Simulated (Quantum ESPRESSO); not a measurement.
# KCo2Se2: energy over the lowest against total spin moment, fitted and tested on a withheld row

System: KCo2Se2, 1 K, 2 Co and 2 Se in the cell, space group I4/mmm. Cell as run: a = 7.217, b = 7.217, c = 7.217 Å, angles 148.7, 148.7, 44.9°, 5 atoms. From the study “KCo2Se2: energy against a fixed spin moment”.

Method: PBEsol; plane waves with GBRV 1.5 PBEsol potentials (Quantum ESPRESSO 7.5). Settings shared by all rows: cutoff 544.23 eV, 8×8×8 k-mesh, fermi-dirac occupations, smearing width 0.136 eV. All runs start parallel; opposed orders may lie lower.

Results; the value marked ? is withheld:

| total spin moment (μB a cell) | energy over the lowest (meV a cell) |
| --- | --- |
| 0 | 81.92 |
| 0.575 | 69.15 |
| 1.151 | 39.23 |
| 1.726 | ? |
| 2.2517 | 0.00 |
| 2.301 | 0.10 |
| 2.876 | 16.50 |
| 3.452 | 62.85 |

Fit the rows given and predict the energy over the lowest at total spin moment = 1.726 μB a cell.

**Law.** Time reversal makes the energy at fixed moment even in the moment, so it is expanded as a Landau series in M². In symbols, E = c0 + c2 M² + c4 M⁴ + c6 M⁶, with energy over the lowest in meV a cell.

**Fit.** Least squares on 7 rows gives c0 = 80.6076, c2 = -35.4867, c4 = 4.5511 and c6 = -0.14266.

| total spin moment (μB a cell) | computed | fit | computed − fit |
| --- | --- | --- | --- |
| 0 | 81.92 | 80.608 | 1.312 |
| 0.575 | 69.15 | 69.367 | -0.217 |
| 1.151 | 39.23 | 41.251 | -2.021 |
| 2.2517 | 0.00 | -0.916 | 0.916 |
| 2.301 | 0.10 | -0.874 | 0.974 |
| 2.876 | 16.50 | 17.720 | -1.220 |
| 3.452 | 62.85 | 62.592 | 0.258 |

The fit has a minimum at M = 2.27 μB a cell. Its quadratic term is negative, which makes M = 0 a maximum of the fitted curve.

**Prediction.** At total spin moment = 1.726 μB a cell the law predicts 11.509 meV a cell. The computed value is 10.56 meV a cell, 0.949 below the prediction. The row lies between fitted rows, so this is an interpolation. The miss is about equal to the rms residual of the fit, 1.146.

Measured cost of this study's runs, whether or not they are used above (Quantum ESPRESSO's pw.x, SCF, PBEsol, spin-polarised, KCo2Se2, 5 atoms, k-mesh 8×8×8, cutoff 544.2 eV): 8 runs, 4.7 to 5.5 min each, on 2 MPI ranks of Intel Xeon 6975P-C (Granite Rapids), shared host.

[Hosts, paths, dates, database ids (printed as entryN), source tags and the programs' standing remarks are cut or masked in the printed files.]

[Where a cell is said to come from a database of computed structures, the database is the Materials Project.]
